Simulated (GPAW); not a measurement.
**NaFeO2: parallel, opposed and spinless runs**

Aim: find out whether NaFeO2 carries moments, and which collinear order costs least.

Main program and level: GPAW 26.7.0; PBE with U = 4.5 eV on Fe d; plane waves with GPAW's PAW setups, scalar-relativistic.

Most raw output is cut from this account.

### Step 1. Set-up

Symmetry: R-3m, No. 166, trigonal system. Conventional cell: a = 3.018 Å, b = 3.018 Å, c = 16.011 Å, α = 90.00°, β = 90.00°, γ = 120.00°. Na has 6 O at 2.35 Å nearest. Fe has 6 O at 2.06 Å nearest. Nearest to O lie 3 Fe at 2.06 Å and 3 Na at 2.35 Å. Farther neighbours and most contacts between anions are not listed.

The cell comes from a database of computed structures and need not be the stable phase.

### Step 2. Run 1 (ferro +)

Parallel moments need no larger cell; this start tests for a ferromagnetic state only. A Hubbard term is added for the open shell, at a value in common use.

Contents of order1.py:

```python
import json
import numpy as np
from ase import Atoms
from ase.parallel import paropen, parprint
from gpaw import GPAW

atoms = Atoms(['Na', 'Fe', 'O', 'O'],
    cell=[[1.50900299, 0.87122329, 5.33705472],
         [-1.50900299, 0.87122329, 5.33705472],
         [0.0, -1.74244657, 5.33705472]],
    scaled_positions=[[0.0, 0.0, 0.0],
         [0.5, 0.5, 0.5],
         [0.76513884, 0.76513884, 0.76513884],
         [0.23486116, 0.23486116, 0.23486116]],
    pbc=True,
    magmoms=[0.0, 4.0, 0.0, 0.0])
atoms.calc = GPAW(mode={'name': 'pw', 'ecut': 700},
    xc='PBE',
    kpts={'size': (10, 10, 10), 'gamma': True},
    occupations={'name': 'fermi-dirac', 'width': 0.05},
    convergence={'density': 1e-05, 'energy': 1e-05},
    maxiter=200,
    setups={'Fe': ':d,4.5'},
    symmetry={'tolerance': 1e-4},
    txt='order1.txt')
e = atoms.get_potential_energy(force_consistent=True)
res = {'free_energy': e, 'energy_sigma0': atoms.get_potential_energy(), 'fermi_energy': atoms.calc.get_fermi_level()}
res['moments'] = atoms.get_magnetic_moments().tolist()
res['total'] = atoms.get_magnetic_moment()
parprint('site moments (muB):', np.round(res['moments'], 3))
parprint(f"total moment: {res['total']:.3f} muB")
parprint(f'free energy: {e:.6f} eV')
atoms.calc.write('order1.gpw')
with paropen('results.json', 'w') as f:
    json.dump(res, f)
```

On the command line:

```console
$ OMP_NUM_THREADS=1 mpirun -n 4 gpaw python order1.py > order1.log
```

Elapsed: 2.5 min, on 4 MPI ranks of Intel Xeon Platinum 8259CL at 2.50GHz (Skylake/Cascade Lake), shared host; peak memory 1.3 GiB; 10 min of CPU time.

The program warns that the cell vectors are strongly skewed. A reduced cell would be the safer input.

Spin moment in the augmentation sphere by atom:

| atom | spin moment in the augmentation sphere (μB) |
| --- | --- |
| Na1 | 0.01 |
| Fe2 | 4.23 |
| O3 | 0.21 |
| O4 | 0.21 |

This step gave:

| Quantity | Value |
| --- | --- |
| magnetization | 5.000 μB |
| final state | ferromagnetic |

After 12 cycles the largest moment stands at 4.23 μB.

### Step 3. Order 2, typed as antiferro q=(1/2,1/2,1/2) +-

Reversing part of the moments tests the sign of the couplings between them.

This order needs a doubled cell of 8 atoms. Its mesh is chosen so that both cells sample the same points.

Contents of order2.py:

```python
import json
import numpy as np
from ase import Atoms
from ase.parallel import paropen, parprint
from gpaw import GPAW

atoms = Atoms(['Na', 'Na', 'Fe', 'Fe', 'O', 'O', 'O', 'O'],
    cell=[[3.01800599, 1.74244657, 10.67410943],
         [0.0, 1.74244657, 10.67410943],
         [1.50900299, -0.87122329, 10.67410943]],
    scaled_positions=[[0.0, 0.0, 0.0],
         [0.5, 0.0, 0.0],
         [0.75, 0.5, 0.5],
         [0.25, 0.5, 0.5],
         [0.61743058, 0.76513884, 0.76513884],
         [0.11743058, 0.76513884, 0.76513884],
         [0.88256942, 0.23486116, 0.23486116],
         [0.38256942, 0.23486116, 0.23486116]],
    pbc=True,
    magmoms=[0.0, 0.0, 4.0, -4.0, 0.0, 0.0, 0.0, 0.0])
atoms.calc = GPAW(mode={'name': 'pw', 'ecut': 700},
    xc='PBE',
    kpts={'size': (5, 10, 10), 'gamma': True},
    occupations={'name': 'fermi-dirac', 'width': 0.05},
    convergence={'density': 1e-05, 'energy': 1e-05},
    maxiter=200,
    setups={'Fe': ':d,4.5'},
    symmetry={'tolerance': 1e-4},
    txt='order2.txt')
e = atoms.get_potential_energy(force_consistent=True)
res = {'free_energy': e, 'energy_sigma0': atoms.get_potential_energy(), 'fermi_energy': atoms.calc.get_fermi_level()}
res['moments'] = atoms.get_magnetic_moments().tolist()
res['total'] = atoms.get_magnetic_moment()
parprint('site moments (muB):', np.round(res['moments'], 3))
parprint(f"total moment: {res['total']:.3f} muB")
parprint(f'free energy: {e:.6f} eV')
atoms.calc.write('order2.gpw')
with paropen('results.json', 'w') as f:
    json.dump(res, f)
```

On the command line:

```console
$ OMP_NUM_THREADS=1 mpirun -n 4 gpaw python order2.py > order2.log
```

Wall time 12 min (4 MPI ranks); peak memory 5.8 GiB.

The run was cut off at its time limit.

The skewed cell forces a large grid; a reduced cell would run far faster.

### Step 4. Run 3 (antiferro q=(0,1/2,1/2) +-)

An opposed order shows whether the pairs that it reverses prefer unlike signs.

The cell is doubled to 8 atoms to hold this order. Its mesh is chosen so that both cells sample the same points.

Contents of order3.py:

```python
import json
import numpy as np
from ase import Atoms
from ase.parallel import paropen, parprint
from gpaw import GPAW

atoms = Atoms(['Na', 'Na', 'Fe', 'Fe', 'O', 'O', 'O', 'O'],
    cell=[[1.50900299, 0.87122329, 5.33705472],
         [-3.01800599, 1.74244657, 10.67410943],
         [-1.50900299, -0.87122329, 10.67410943]],
    scaled_positions=[[0.0, 0.0, 0.0],
         [0.0, 0.5, 0.0],
         [0.5, 0.0, 0.5],
         [0.5, 0.5, 0.5],
         [0.76513884, 0.0, 0.76513884],
         [0.76513884, 0.5, 0.76513884],
         [0.23486116, 0.0, 0.23486116],
         [0.23486116, 0.5, 0.23486116]],
    pbc=True,
    magmoms=[0.0, 0.0, 4.0, -4.0, 0.0, 0.0, 0.0, 0.0])
atoms.calc = GPAW(mode={'name': 'pw', 'ecut': 700},
    xc='PBE',
    kpts={'size': (10, 5, 10), 'gamma': True},
    occupations={'name': 'fermi-dirac', 'width': 0.05},
    convergence={'density': 1e-05, 'energy': 1e-05},
    maxiter=200,
    setups={'Fe': ':d,4.5'},
    symmetry={'tolerance': 1e-4},
    txt='order3.txt')
e = atoms.get_potential_energy(force_consistent=True)
res = {'free_energy': e, 'energy_sigma0': atoms.get_potential_energy(), 'fermi_energy': atoms.calc.get_fermi_level()}
res['moments'] = atoms.get_magnetic_moments().tolist()
res['total'] = atoms.get_magnetic_moment()
parprint('site moments (muB):', np.round(res['moments'], 3))
parprint(f"total moment: {res['total']:.3f} muB")
parprint(f'free energy: {e:.6f} eV')
atoms.calc.write('order3.gpw')
with paropen('results.json', 'w') as f:
    json.dump(res, f)
```

On the command line:

```console
$ OMP_NUM_THREADS=1 mpirun -n 4 gpaw python order3.py > order3.log
```

Run time: 13 min. Hardware: 4 MPI ranks; peak memory 4.1 GiB.

The run was cut off at its time limit.

The skewed cell forces a large grid; a reduced cell would run far faster.

### Step 5. Order 4, typed as antiferro q=(0,0,1/2) +-

This order needs a doubled cell of 8 atoms. Its mesh is chosen so that both cells sample the same points.

Contents of order4.py:

```python
import json
import numpy as np
from ase import Atoms
from ase.parallel import paropen, parprint
from gpaw import GPAW

atoms = Atoms(['Na', 'Na', 'Fe', 'Fe', 'O', 'O', 'O', 'O'],
    cell=[[1.50900299, 0.87122329, 5.33705472],
         [-1.50900299, 0.87122329, 5.33705472],
         [0.0, -3.48489314, 10.67410943]],
    scaled_positions=[[0.0, 0.0, 0.0],
         [0.0, 0.0, 0.5],
         [0.5, 0.5, 0.25],
         [0.5, 0.5, 0.75],
         [0.76513884, 0.76513884, 0.38256942],
         [0.76513884, 0.76513884, 0.88256942],
         [0.23486116, 0.23486116, 0.11743058],
         [0.23486116, 0.23486116, 0.61743058]],
    pbc=True,
    magmoms=[0.0, 0.0, 4.0, -4.0, 0.0, 0.0, 0.0, 0.0])
atoms.calc = GPAW(mode={'name': 'pw', 'ecut': 700},
    xc='PBE',
    kpts={'size': (10, 10, 5), 'gamma': True},
    occupations={'name': 'fermi-dirac', 'width': 0.05},
    convergence={'density': 1e-05, 'energy': 1e-05},
    maxiter=200,
    setups={'Fe': ':d,4.5'},
    symmetry={'tolerance': 1e-4},
    txt='order4.txt')
e = atoms.get_potential_energy(force_consistent=True)
res = {'free_energy': e, 'energy_sigma0': atoms.get_potential_energy(), 'fermi_energy': atoms.calc.get_fermi_level()}
res['moments'] = atoms.get_magnetic_moments().tolist()
res['total'] = atoms.get_magnetic_moment()
parprint('site moments (muB):', np.round(res['moments'], 3))
parprint(f"total moment: {res['total']:.3f} muB")
parprint(f'free energy: {e:.6f} eV')
atoms.calc.write('order4.gpw')
with paropen('results.json', 'w') as f:
    json.dump(res, f)
```

On the command line:

```console
$ OMP_NUM_THREADS=1 mpirun -n 4 gpaw python order4.py > order4.log
```

Run time: 9.8 min. Hardware: 4 MPI ranks; peak memory 2.4 GiB; 39 min of CPU time.

Read from the output:

```
magnetization  : 0 μB
final state    : antiferromagnetic
largest moment : 4.213 μB
```

It lies 7.40 meV a seeded atom under the first start, and its largest moment is 4.21 μB against 4.23 μB.

### Step 6. Run 5 (no spin polarisation)

This run holds no moments, which gives a state to set the others against.

Contents of nospin.py:

```python
import json
import numpy as np
from ase import Atoms
from ase.parallel import paropen, parprint
from gpaw import GPAW

atoms = Atoms(['Na', 'Fe', 'O', 'O'],
    cell=[[1.50900299, 0.87122329, 5.33705472],
         [-1.50900299, 0.87122329, 5.33705472],
         [0.0, -1.74244657, 5.33705472]],
    scaled_positions=[[0.0, 0.0, 0.0],
         [0.5, 0.5, 0.5],
         [0.76513884, 0.76513884, 0.76513884],
         [0.23486116, 0.23486116, 0.23486116]],
    pbc=True)
atoms.calc = GPAW(mode={'name': 'pw', 'ecut': 700},
    xc='PBE',
    kpts={'size': (10, 10, 10), 'gamma': True},
    occupations={'name': 'fermi-dirac', 'width': 0.05},
    convergence={'density': 1e-05, 'energy': 1e-05},
    maxiter=200,
    setups={'Fe': ':d,4.5'},
    symmetry={'tolerance': 1e-4},
    txt='nospin.txt')
e = atoms.get_potential_energy(force_consistent=True)
res = {'free_energy': e, 'energy_sigma0': atoms.get_potential_energy(), 'fermi_energy': atoms.calc.get_fermi_level()}
parprint(f'free energy: {e:.6f} eV')
atoms.calc.write('nospin.gpw')
with paropen('results.json', 'w') as f:
    json.dump(res, f)
```

On the command line:

```console
$ OMP_NUM_THREADS=1 mpirun -n 4 gpaw python nospin.py > nospin.log
```

It took 84 s on 4 MPI ranks; peak memory 1.1 GiB; 5.6 min of CPU time.

Numbers from this step:

```
final state : non-magnetic (no spin polarisation)
```

It lies 2811 meV a seeded atom over the first start.

### Step 7. Energies of the orders

These are free energies at a smearing of 0.05 eV, so its entropy term is in the differences. They are divided by the number of seeded atoms, so that cells of unlike size compare. Wavevectors q in the names are fractions of the reciprocal vectors of the first run's cell.

Orders:

| start | final state | typed order kept | energy over the lowest (meV a seeded atom) | largest site moment (μB) | net moment (μB a primitive cell) | mesh matched | CPU time (s) |
| --- | --- | --- | --- | --- | --- | --- | --- |
| ferro + | ferromagnetic | yes | 7.399 | 4.229 | 5 | yes | 603.7 |
| antiferro q=(0,0,1/2) +- | antiferromagnetic | yes | 0 | 4.213 | 0 | yes | 2361 |
| no spin polarisation | non-magnetic | - | 2818 | 0 | 0 | yes | 334 |

### Step 8. Outcome

```
lowest state found                      : antiferromagnetic (typed antiferro q=(0,0,1/2) +-)
largest site moment                     : 4.21 μB
next state                              : ferromagnetic, 7.40 meV a seeded atom higher
run without spin seeds, over the lowest : 2818 meV a seeded atom
```

The lowest state found is antiferromagnetic, reached from the start antiferro q=(0,0,1/2) +-, with moments up to 4.21 μB. The next state costs 7.4 meV a seeded atom. 2 starts gave no converged result and are missing from the ranking; a lower order may hide there. Under a U a spinless open shell is left with part-filled orbitals, which the U penalises, so its energy is no clean measure of what the moments gain. Only 5 starts are shown; other collinear patterns, canted and longer-period orders are not.

[Logs and program files are shortened in this print: banners, set-up blocks, solver, clock and traceback lines can be left out without a mark of their own.]

[Logs are printed without paths, hosts, clocks, repeated set-up lines and the standing remarks that a program may print on its own settings, such as how far it seeks lower states.]

[Hosts, paths, dates, database ids (printed as entryN), source tags and the programs' standing remarks are cut or masked in the printed files.]

[Where a cell is said to come from a database of computed structures, the database is the Materials Project.]
